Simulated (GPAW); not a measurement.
# Near-edge structure at the O K edge of IrO2 (P4_2/mnm), part 2 of 4

Aim: the dependence of the O K near-edge features of IrO2 (P4_2/mnm) on volume.

GPAW 26.7.0; X-ray absorption from dipole matrix elements to empty bands, plane-wave PAW PBE.

So far. Step 2 (The field without a hole): The mesh shows no gap, so the system is treated as a metal and the core electron is put at the Fermi level (neutral cell).

## 4. Spectrum with XCH, O atom 3

The holes are 5.5 Å apart. In GPAW the data set carries the hole's charge, so charge=0 means a charged cell and charge=-1 a neutral one. The excited electron is kept in the cell, where it fills the lowest empty states and screens the hole. After the field has converged, empty bands are computed with the density fixed and the dipole matrix elements are summed.

The absorber has 1 Ir at 1.96 Å and 2 Ir at 2.00 Å (distorted trigonal planar, site symmetry m2m).

xas.py

```python
import numpy as np
from ase import Atoms
from ase.parallel import parprint, paropen
from gpaw import GPAW, PW, FermiDirac, Mixer, MixerDif, setup_paths
from gpaw.test import gen
setup_paths.insert(0, '.')
gen('O', name='fch1s', xcname='PBE', corehole=(1, 0, 1), write_xml=True)
from gpaw.mpi import world
world.barrier()

atoms = Atoms('Ir4O8',
    cell=[[4.5051, 0, 3.1586],
     [0, 4.5051, 3.1586],
     [-4.5051, 0, 3.1586]],
    scaled_positions=[[0.25, 0.5, 0.75],
     [0.75, 0.5, 0.25],
     [0, 0, 0],
     [0.5, 0, 0.5],
     [0.5577, 0.1923, 0.75],
     [0.0577, 0.1923, 0.25],
     [0, 0.6923, 0.3077],
     [0.5, 0.6923, 0.8077],
     [0.9423, 0.8077, 0.75],
     [0.4423, 0.8077, 0.25],
     [0, 0.3077, 0.6923],
     [0.5, 0.3077, 0.1923]],
    pbc=True)
atoms.calc = calc = GPAW(legacy_gpaw=True, mode=PW(500, force_complex_dtype=True), xc='PBE', setups={4: 'fch1s'},
    kpts={'size': (5, 5, 5), 'gamma': True}, occupations=FermiDirac(0.1),
    charge=-1, mixer=Mixer(0.1, 5, 50), maxiter=150,
    convergence={'density': 0.0001, 'eigenstates': 1e-6}, txt='scf.txt')
energy = atoms.get_potential_energy() + calc.get_reference_energy()
ef = calc.get_fermi_level()
out = dict(energy=energy, fermi=ef, forces=atoms.get_forces().tolist())
parprint(f'all-electron energy {energy:.4f} eV, Fermi level {ef:.4f} eV')
ev = np.array([[calc.get_eigenvalues(k, s) for k in range(len(calc.get_ibz_k_points()))] for s in range(calc.get_number_of_spins())])
out['homo'], out['lumo'], out['counts'] = ev[ev < ef].max(), ev[ev > ef].min(), sorted(set((ev < ef).sum((0, 2)).tolist()))
out['filled'] = (ev[:, 0] < ef).sum(1).tolist()

from ase.units import Ha
from gpaw.xas import dipole_matrix_elements
nb = int(calc.get_number_of_electrons() / 2) + 99
top, nb = nb, nb + 8 + nb // 12
nscf = calc.fixed_density(kpts={'size': (7, 7, 7), 'gamma': True}, nbands=nb,
    convergence={'bands': top, 'eigenstates': 5e-3}, maxiter=60, txt='nscf.txt')
cell = atoms.cell.array
ops = [cell.T @ U.T @ np.linalg.inv(cell.T) for U in nscf.wfs.kd.symmetry.op_scc]
E = np.arange(-6, 34, 0.1)
fwhm = np.interp(E, [4, 25], [0.9, 3.5])
Y, X, zero, highest = 0, 0, 1e9, 1e9
for spin in range(nscf.get_number_of_spins()):
    wfs = nscf.wfs
    mine = wfs.bd.get_slice()  # this rank's bands
    A = dipole_matrix_elements(wfs.setups[4])
    eps = np.zeros((wfs.kd.nibzkpts, nb))
    d = np.zeros((3, A.shape[1], wfs.kd.nibzkpts, nb), complex)
    for kpt in wfs.kpt_u:
        if kpt.s == spin and 4 in kpt.P_ani:
            eps[kpt.k, mine] = kpt.eps_n * Ha
            d[:, :, kpt.k, mine] = (kpt.weight * wfs.nspins / 2) ** 0.5 * np.inner(A, kpt.P_ani[4])
    world.sum(eps)
    world.sum(d)
    T = np.einsum('amkn,bmkn->abkn', d, d.conj()).real
    T = sum(np.einsum('ai,ijkn,bj->abkn', R, T, R) for R in ops) / len(ops)
    empty = eps > ef
    zero, highest = min(zero, eps[empty].min()), min(highest, eps[:, top - 1].min())
    lines = [(eps, T, empty)] if spin == 0 else lines + [(eps, T, empty)]
for eps, T, empty in lines:
    f = np.einsum('aakn->akn', T).reshape(3, -1)
    x = eps.ravel() - zero
    w = np.interp(x, E, fwhm) / 2.35482
    g = np.exp(-0.5 * ((E[:, None] - x) / w) ** 2) / (w * (2 * np.pi) ** 0.5)
    Y = Y + (f * empty.ravel()) @ g.T
    X = X + (f * ~empty.ravel()) @ g.T
out.update(E=E.round(2).tolist(), xas=Y.tolist(), xes=X.tolist(), zero=zero, valid=highest - zero, nk=len(eps), nb=nb)
for i in range(0, len(E), 10):
    parprint(f'{E[i]:7.2f}', *(f'{v:10.3e}' for v in Y[:, i]))
import json
with paropen('out.json', 'w') as f:
    json.dump(out, f)
```

The run is started by

```sh
> OMP_NUM_THREADS=1 mpirun -n 4 gpaw python xas.py
```

Numbers of over 12 decimals in the logs are rounded to 6 here.

The program printed:

```text
Input parameters:
  charge: -1
  convergence: {density: 0.0001,
                eigenstates: 1e-06}
  kpts: {gamma: True,
         size: (5, 5, 5)}
  maxiter: 150
  mixer: {backend: pulay,
          beta: 0.1,
          method: separate,
          nmaxold: 5,
          weight: 50}
  mode: {ecut: 500.0,
         force_complex_dtype: True,
         name: pw}
  occupations: {fixmagmom: False,
                name: fermi-dirac,
                width: 0.1}
  setups: {4: fch1s}
  xc: PBE

Initialize ...

[... PAW data sets ...]

Reference energy: -1953711.416819  # eV

Spin-paired calculation

[... convergence settings ...]
Symmetries present (total): 2
  [... symmetry matrices ...]

125 k-points: 5 x 5 x 5 Monkhorst-Pack grid
39 k-points in the irreducible part of the Brillouin zone
       k-points in crystal coordinates                weights
   0:     0.00000000    0.00000000    0.00000000          1/125
   1:     0.00000000    0.20000000    0.20000000          2/125
   2:     0.00000000    0.40000000    0.40000000          2/125
   3:     0.20000000   -0.40000000   -0.40000000          2/125
   4:     0.20000000   -0.40000000    0.40000000          4/125
   5:     0.20000000   -0.20000000   -0.40000000          4/125
   6:     0.20000000   -0.20000000   -0.20000000          2/125
   7:     0.20000000   -0.20000000    0.40000000          4/125
   8:     0.20000000    0.00000000   -0.20000000          4/125
   9:     0.20000000    0.00000000    0.00000000          2/125
          ...
  38:     0.40000000    0.40000000    0.40000000          2/125

Wave functions: Plane wave expansion
  Cutoff energy: 500.000 eV
  Number of coefficients (min, max): 3242, 3280
  Pulay-stress correction: 0.000000 eV/Ang^3 (de/decut=0.000000)
  Using FFTW library
  Wavefunction extrapolation:
    Improved wavefunction reuse through dual PAW basis

Occupation numbers: Fermi-Dirac:
  width: 0.1000  # eV

Eigensolver
   Davidson(niter=2)

Densities:
  Coarse grid: 30*30*30 grid
  Fine grid: 60*60*60 grid
  Total Charge: 0.000000

Density mixing:
  Method: separate
  Backend: pulay
  Linear mixing parameter: 0.1
  old densities: 5
  Width of damping distribution: 1.1
  Damping of long wavelength oscillations: 50

[... Hamiltonian set-up ...]
Number of atoms: 12
Number of atomic orbitals: 80
Number of bands in calculation: 70
Number of valence electrons: 109
Bands to converge: occupied

... initialized

Initializing position-dependent things.

Density initialized from atomic densities
Creating initial wave functions:
  70 bands from LCAO basis set

                   O

              O

                   O
           Ir         Ir
             OO
        O          O
               Ir

             O

               Ir

Atomic positions and initial magnetic moments

Positions:
   0 Ir    -2.252550    2.252550    4.737900    ( 0.0000,  0.0000,  0.0000)
   1 Ir     2.252550    2.252550    4.737900    ( 0.0000,  0.0000,  0.0000)
   2 Ir     0.000000    0.000000    0.000000    ( 0.0000,  0.0000,  0.0000)
   3 Ir     0.000000    0.000000    3.158600    ( 0.0000,  0.0000,  0.0000)
   4 O     -0.866331    0.866331    4.737900    ( 0.0000,  0.0000,  0.0000)
   5 O     -0.866331    0.866331    1.579300    ( 0.0000,  0.0000,  0.0000)
   6 O     -1.386219    3.118881    3.158600    ( 0.0000,  0.0000,  0.0000)
   7 O     -1.386219    3.118881    6.317200    ( 0.0000,  0.0000,  0.0000)
   8 O      0.866331    3.638769    7.896500    ( 0.0000,  0.0000,  0.0000)
   9 O      0.866331    3.638769    4.737900    ( 0.0000,  0.0000,  0.0000)
  10 O     -3.118881    1.386219    3.158600    ( 0.0000,  0.0000,  0.0000)
  11 O      1.386219    1.386219    3.158600    ( 0.0000,  0.0000,  0.0000)

Unit cell:
           periodic     x           y           z      points  spacing
  1. axis:    yes    4.505100    0.000000    3.158600    30     0.1495
  2. axis:    yes    0.000000    4.505100    3.158600    30     0.1502
  3. axis:    yes   -4.505100    0.000000    3.158600    30     0.1495

  Lengths:   5.502061   5.502061   5.502061
  Angles:   70.757749 109.930137  70.757749

Effective grid spacing dv^(1/3) = 0.1681

iter:   1  -111.947032
iter:   2  -106.434905   -1.08  -1.15
iter:   3  -102.888282   -1.23  -1.27
iter:   4  -101.673922   -1.32  -1.40
iter:   5  -101.655354   -2.18  -1.55
iter:   6  -101.620610c  -1.98  -1.70
iter:   7  -101.557347   -2.64  -2.09
iter:   8  -101.555240   -3.42  -2.30
iter:   9  -101.553638c  -4.08  -2.71
iter:  10  -101.552860c  -4.61  -2.81
iter:  11  -101.552113c  -4.20  -2.91
iter:  12  -101.552116c  -4.99  -3.43
iter:  13  -101.552083c  -6.15c -3.59
iter:  14  -101.552062c  -6.01c -3.67
iter:  15  -101.552083c  -6.14c -3.84
iter:  16  -101.552080c  -6.86c -4.23c

Converged after 16 iterations.

Dipole moment: (-0.153874, -0.159257, 0.005452) |e|*Ang

Energy contributions relative to reference atoms: (reference = -1953711.416819)

Kinetic:       +108.179064
Potential:     -105.527736
External:        +0.000000
XC:            -102.845470
Entropy (-ST):   -0.183007
Local:           -1.266434
SIC:             +0.000000
--------------------------
Free energy:   -101.643584
Extrapolated:  -101.552080

Showing only first 2 kpts
 Kpt  Band  Eigenvalues  Occupancy
  0    52      7.79946    2.00000
  0    53      8.36110    1.99872
  0    54      8.50724    1.99449
  0    55      9.67802    0.00594

  1    52      8.01153    1.99996
  1    53      8.36083    1.99872
  1    54      8.73468    1.94766
[...]
Fermi level: 9.09633

No gap
No difference between direct/indirect transitions

Forces in eV/Ang:
  0 Ir   -2.29536    2.29536   -0.00013
  1 Ir    0.21928   -0.21928   -0.00002
  2 Ir    1.24047   -1.24047    2.29265
  3 Ir    1.24059   -1.24059   -2.29299
  4 O    -0.12845    0.12845    0.00098
  5 O    -0.06391    0.06391    0.00035
  6 O    -0.01752   -0.09726   -0.06921
  7 O    -0.01759   -0.09710    0.06926
  8 O     0.14292   -0.14292   -0.00034
  9 O    -0.50703    0.50703   -0.00032
 10 O     0.09726    0.01752   -0.06921
 11 O     0.09710    0.01759    0.06926
Scalar-relativistic atomic PBE calculation for O (Oxygen, Z=8)
Core hole in 1s state (1s occupation: 1.0)
300 radial gridpoints.
|------------------------------------------------|
|------------------------------------------------|
[... the atom generator's iteration count ...]

Energy contributions:
-------------------------
Kinetic:      +54.482386
XC:            -6.221029
Potential:   -102.872811
-------------------------
Total:        -54.611454

state      eigenvalue         ekin         rmax
-----------------------------------------------
1s^1.0 :   -21.894578    30.998381        0.126
2s^2.0 :    -1.608483     4.112072        0.796
2p^4.0 :    -1.062351     3.814965        0.685
-----------------------------------------------
(units: Bohr and Hartree)

Generating PAW setup
Kinetic energy of the core from tauc = 31.023928
Cutoffs:
rc(s)=1.300
rc(p)=1.130
rc(d)=1.170
rc(vbar)=1.300
rc(comp)=1.260
rc(nct)=1.300

Kinetic energy of the core states: 30.998381
Charge: 1.0
Core electrons: 1.0
Valence electrons: 6.0
Pseudo-core charge: 0.000187
Shape function alpha=6.299
Pseudo-electron charge 5.288669
state    eigenvalue         norm
--------------------------------
2s(2) :    -1.608483     1.066038
*s    :    -0.608483
2p(4) :    -1.062351     0.789101
*p    :    -0.062351
*d    :     0.000000
--------------------------------

Diagonalizing with gridspacing h=0.050

state   all-electron     PAW
-------------------------------
2s:      -1.608483    -1.609927
2p:      -1.062351    -1.068630
*d:                   -0.061610
*f:                   -0.013338
-------------------------------
all-electron energy -1953812.9689 eV, Fermi level 9.0963 eV
[...]
31.00  4.061e-05  4.061e-05  7.265e-05
  32.00  4.623e-05  4.623e-05  7.784e-05
  33.00  5.508e-05  5.508e-05  7.600e-05
```

The job ended after 6 min (4 MPI ranks of Arm Neoverse V1, shared host; peak memory 0.73 GiB; 24 min of CPU time).

The O K spectrum, O atom 3, excited-electron core hole (neutral cell) (energy from the lowest empty level; intensity scaled to a mean of 1 over the first 20 eV; polarised curves are means over the symmetry-equivalent atoms):

| E (eV) | isotropic | ε ⊥ c | ε ∥ c |
| --- | --- | --- | --- |
| -2.0 | 0.00 | 0.00 | 0.00 |
| -1.5 | 0.00 | 0.00 | 0.00 |
| -1.0 | 0.00 | 0.00 | 0.00 |
| -0.5 | 0.04 | 0.06 | 0.01 |
| 0.0 | 0.19 | 0.25 | 0.08 |
| 0.5 | 0.36 | 0.37 | 0.32 |
| 1.0 | 0.82 | 0.54 | 1.38 |
| 1.5 | 1.55 | 0.95 | 2.75 |
| 2.0 | 2.02 | 1.44 | 3.19 |
| 2.5 | 2.62 | 1.86 | 4.14 |
| 3.0 | 2.73 | 2.09 | 4.01 |
| 3.5 | 1.82 | 1.83 | 1.79 |
| 4.0 | 0.90 | 1.02 | 0.65 |
| 4.5 | 0.42 | 0.47 | 0.31 |
| 5.0 | 0.25 | 0.30 | 0.15 |
| 5.5 | 0.20 | 0.22 | 0.17 |
| 6.0 | 0.26 | 0.24 | 0.29 |
| 6.5 | 0.40 | 0.38 | 0.45 |
| 7.0 | 0.63 | 0.60 | 0.69 |
| 7.5 | 0.97 | 0.91 | 1.07 |
| 8.0 | 1.39 | 1.27 | 1.63 |
| 8.5 | 1.73 | 1.52 | 2.15 |
| 9.0 | 1.82 | 1.55 | 2.37 |
| 9.5 | 1.70 | 1.41 | 2.28 |
| 10.0 | 1.53 | 1.27 | 2.07 |
| 10.5 | 1.38 | 1.17 | 1.80 |
| 11.0 | 1.25 | 1.13 | 1.47 |
| 11.5 | 1.15 | 1.17 | 1.13 |
| 12.0 | 1.15 | 1.30 | 0.85 |
| 12.5 | 1.20 | 1.48 | 0.64 |
| 13.0 | 1.22 | 1.57 | 0.51 |
| 13.5 | 1.15 | 1.50 | 0.44 |
| 14.0 | 1.02 | 1.32 | 0.40 |
| 14.5 | 0.86 | 1.10 | 0.39 |
| 15.0 | 0.72 | 0.89 | 0.39 |
| 15.5 | 0.61 | 0.71 | 0.41 |
| 16.0 | 0.54 | 0.58 | 0.45 |
| 16.5 | 0.49 | 0.48 | 0.50 |
| 17.0 | 0.46 | 0.41 | 0.56 |
| 17.5 | 0.44 | 0.35 | 0.60 |
| 18.0 | 0.42 | 0.33 | 0.61 |
| 18.5 | 0.42 | 0.33 | 0.59 |
| 19.0 | 0.43 | 0.38 | 0.55 |
| 19.5 | 0.47 | 0.45 | 0.50 |
| 20.0 | 0.52 | 0.55 | 0.46 |
| 20.5 | 0.58 | 0.65 | 0.42 |
| 21.0 | 0.63 | 0.74 | 0.41 |
| 21.5 | 0.67 | 0.80 | 0.41 |
| 22.0 | 0.69 | 0.82 | 0.42 |
| 22.5 | 0.69 | 0.81 | 0.45 |
| 23.0 | 0.67 | 0.77 | 0.48 |
| 23.5 | 0.66 | 0.72 | 0.53 |
| 24.0 | 0.66 | 0.69 | 0.58 |
| 24.5 | 0.67 | 0.68 | 0.64 |
| 25.0 | 0.69 | 0.68 | 0.69 |
| 25.5 | 0.71 | 0.70 | 0.73 |
| 26.0 | 0.72 | 0.71 | 0.75 |
| 26.5 | 0.73 | 0.70 | 0.78 |
| 27.0 | 0.72 | 0.68 | 0.80 |
| 27.5 | 0.72 | 0.66 | 0.84 |
| 28.0 | 0.71 | 0.63 | 0.88 |
| 28.5 | 0.72 | 0.61 | 0.93 |
| 29.0 | 0.73 | 0.61 | 0.98 |
| 29.5 | 0.75 | 0.61 | 1.03 |
| 30.0 | 0.78 | 0.63 | 1.09 |
| 30.5 | 0.82 | 0.65 | 1.16 |
| 31.0 | 0.86 | 0.68 | 1.22 |
| 31.5 | 0.91 | 0.72 | 1.28 |
| 32.0 | 0.95 | 0.78 | 1.31 |

Main maxima below 24 eV (height): 2.8 eV (2.84), 8.9 eV (1.83) and 12.8 eV (1.22). A K edge sees empty p states; the first features are O p mixed into the empty d states of the Ir neighbours, and the broad ones above probably into the cations' higher empty bands.

The total-energy difference is 538.74 eV. One term is added: -8.91 eV, since the hole is spin-paired here and a spin-polarised one costs that much less in the free atom (computed apart). The photon energy is then 529.83 eV. The functional leaves an error of a few eV in such absolute values.

## 5. Supercell without a hole, the energy reference

The cell changes for the next run, so it gets a reference energy of its own.

The cell differs from the one that the last finished run ended in (a 5.502 → 5.390 Å, b 5.502 → 5.390 Å, c 5.502 → 5.390 Å).

scf.py

```python
import numpy as np
from ase import Atoms
from ase.parallel import parprint, paropen
from gpaw import GPAW, PW, FermiDirac, Mixer, MixerDif, setup_paths
from gpaw.test import gen
setup_paths.insert(0, '.')
gen('O', name='nch1s', xcname='PBE', corehole=(1, 0, 0), write_xml=True)
from gpaw.mpi import world
world.barrier()

atoms = Atoms('Ir4O8',
    cell=[[4.41313338, 0, 3.09412068],
     [0, 4.41313338, 3.09412068],
     [-4.41313338, 0, 3.09412068]],
    scaled_positions=[[0.25, 0.5, 0.75],
     [0.75, 0.5, 0.25],
     [0, 0, 0],
     [0.5, 0, 0.5],
     [0.5577, 0.1923, 0.75],
     [0.0577, 0.1923, 0.25],
     [0, 0.6923, 0.3077],
     [0.5, 0.6923, 0.8077],
     [0.9423, 0.8077, 0.75],
     [0.4423, 0.8077, 0.25],
     [0, 0.3077, 0.6923],
     [0.5, 0.3077, 0.1923]],
    pbc=True)
atoms.calc = calc = GPAW(legacy_gpaw=True, mode=PW(500, force_complex_dtype=True), xc='PBE', setups={4: 'nch1s'},
    kpts={'size': (5, 5, 5), 'gamma': True}, occupations=FermiDirac(0.1),
    charge=0, mixer=Mixer(0.1, 5, 50), maxiter=150,
    convergence={'density': 0.0001, 'eigenstates': 1e-6}, txt='scf.txt')
energy = atoms.get_potential_energy() + calc.get_reference_energy()
ef = calc.get_fermi_level()
out = dict(energy=energy, fermi=ef, forces=atoms.get_forces().tolist())
parprint(f'all-electron energy {energy:.4f} eV, Fermi level {ef:.4f} eV')
ev = np.array([[calc.get_eigenvalues(k, s) for k in range(len(calc.get_ibz_k_points()))] for s in range(calc.get_number_of_spins())])
out['homo'], out['lumo'], out['counts'] = ev[ev < ef].max(), ev[ev > ef].min(), sorted(set((ev < ef).sum((0, 2)).tolist()))
out['filled'] = (ev[:, 0] < ef).sum(1).tolist()
import json
with paropen('out.json', 'w') as f:
    json.dump(out, f)
```

The run is started by

```sh
> OMP_NUM_THREADS=1 mpirun -n 4 gpaw python scf.py
```

The program printed:

```text
Input parameters:
  convergence: {density: 0.0001,
                eigenstates: 1e-06}
  kpts: {gamma: True,
         size: (5, 5, 5)}
  maxiter: 150
  mixer: {backend: pulay,
          beta: 0.1,
          method: separate,
          nmaxold: 5,
          weight: 50}
  mode: {ecut: 500.0,
         force_complex_dtype: True,
         name: pw}
  occupations: {fixmagmom: False,
                name: fermi-dirac,
[...]
2s(2) :    -0.880545     1.081993
*s    :     0.119455
2p(4) :    -0.331818     0.878848
*p    :     0.668182
*d    :     0.000000
--------------------------------

Diagonalizing with gridspacing h=0.050

state   all-electron     PAW
-------------------------------
2s:      -0.880545    -0.881653
2p:      -0.331818    -0.335594
*d:                    0.049820
*f:                    0.077145
-------------------------------
all-electron energy -1954351.0376 eV, Fermi level 9.9932 eV
[key lines of the parts left out:]
Converged after 16 iterations.
Dipole moment: (0.000002, -0.000012, -0.000006) |e|*Ang
Free energy:    -84.913264
Fermi level: 9.99317
```

Run time: 73 s. Hardware: 4 MPI ranks; peak memory 0.29 GiB.

Reference energy: -1954351.038 eV with the cores included.

## 6. Spectrum with XCH, O atom 3

Shorter bonds are expected to push antibonding states and scattering resonances up, and longer ones down; the cell is scaled to test that.

Changed against the first core-hole run: volume scale from 1 to 0.94.

Changes to xas.py since step 4:

```diff
@@ -11,5 +11,5 @@
 atoms = Atoms('Ir4O8',
-    cell=[[4.5051, 0, 3.1586],
-     [0, 4.5051, 3.1586],
-     [-4.5051, 0, 3.1586]],
+    cell=[[4.41313338, 0, 3.09412068],
+     [0, 4.41313338, 3.09412068],
+     [-4.41313338, 0, 3.09412068]],
     scaled_positions=[[0.25, 0.5, 0.75],
@@ -41,3 +41,3 @@
 from gpaw.xas import dipole_matrix_elements
-nb = int(calc.get_number_of_electrons() / 2) + 99
+nb = int(calc.get_number_of_electrons() / 2) + 95
 top, nb = nb, nb + 8 + nb // 12
```

The run is started by

```sh
> OMP_NUM_THREADS=1 mpirun -n 4 gpaw python xas.py
```

The program printed:

```text
Input parameters:
  charge: -1
  convergence: {density: 0.0001,
                eigenstates: 1e-06}
  kpts: {gamma: True,
         size: (5, 5, 5)}
  maxiter: 150
  mixer: {backend: pulay,
          beta: 0.1,
          method: separate,
          nmaxold: 5,
          weight: 50}
  mode: {ecut: 500.0,
         force_complex_dtype: True,
         name: pw}
  occupations: {fixmagmom: False,
[...]
*p    :    -0.062351
*d    :     0.000000
--------------------------------

Diagonalizing with gridspacing h=0.050

state   all-electron     PAW
-------------------------------
2s:      -1.608483    -1.609927
2p:      -1.062351    -1.068630
*d:                   -0.061610
*f:                   -0.013338
-------------------------------
all-electron energy -1953812.0323 eV, Fermi level 10.2221 eV
[...]
32.00  3.994e-05  3.994e-05  7.269e-05
  33.00  4.500e-05  4.500e-05  8.038e-05
[key lines of the parts left out:]
Converged after 16 iterations.
Dipole moment: (-0.153283, -0.159077, 0.004767) |e|*Ang
Free energy:   -100.698915
Fermi level: 10.22214
```

Run time: 5.4 min. Hardware: 4 MPI ranks; peak memory 0.68 GiB; 22 min of CPU time.

| E (eV) | first run | this run |
| --- | --- | --- |
| -2.0 | 0.00 | 0.00 |
| -1.0 | 0.00 | 0.00 |
| 0.0 | 0.19 | 0.19 |
| 1.0 | 0.82 | 0.44 |
| 2.0 | 2.02 | 1.76 |
| 3.0 | 2.73 | 2.80 |
| 4.0 | 0.90 | 1.49 |
| 5.0 | 0.25 | 0.37 |
| 6.0 | 0.26 | 0.24 |
| 7.0 | 0.63 | 0.50 |
| 8.0 | 1.39 | 1.19 |
| 9.0 | 1.82 | 1.73 |
| 10.0 | 1.53 | 1.54 |
| 11.0 | 1.25 | 1.44 |
| 12.0 | 1.15 | 1.26 |
| 13.0 | 1.22 | 1.18 |
| 14.0 | 1.02 | 1.06 |
| 15.0 | 0.72 | 0.79 |
| 16.0 | 0.54 | 0.56 |
| 17.0 | 0.46 | 0.46 |
| 18.0 | 0.42 | 0.42 |
| 19.0 | 0.43 | 0.42 |
| 20.0 | 0.52 | 0.47 |
| 21.0 | 0.63 | 0.57 |
| 22.0 | 0.69 | 0.66 |
| 23.0 | 0.67 | 0.67 |
| 24.0 | 0.66 | 0.65 |
| 25.0 | 0.69 | 0.65 |
| 26.0 | 0.72 | 0.69 |
| 27.0 | 0.72 | 0.71 |
| 28.0 | 0.71 | 0.69 |
| 29.0 | 0.73 | 0.68 |
| 30.0 | 0.78 | 0.70 |
| 31.0 | 0.86 | 0.76 |
| 32.0 | 0.95 | 0.85 |

The scaled spectrum changes by 17 % r.m.s. A shift of +0.4 eV leaves 7 %. The highest intensity below 16 eV goes from 2.8 eV (2.84) to 3.1 eV (2.81).

The photon energy of the zero moves by +0.26 eV.

[end of part 2 of 4]

[Banner, clock and machine lines of the logs are left out without a mark of their own.]

[Logs are printed without paths, hosts, clocks, repeated set-up lines and the standing remarks that a program may print on its own settings, such as how far it seeks lower states.]

[Hosts, paths, dates, database ids (printed as entryN), source tags and the programs' standing remarks are cut or masked in the printed files.]

[Lists of maxima count a maximum above −3 eV only where it reaches 4 % of the highest in the window and stands out from its surroundings by 2 % of it (1.5 % where it reaches 55 %); shoulders and weaker maxima are passed over, and of the rest the first, up to two pre-edge ones and the few strongest are named.]
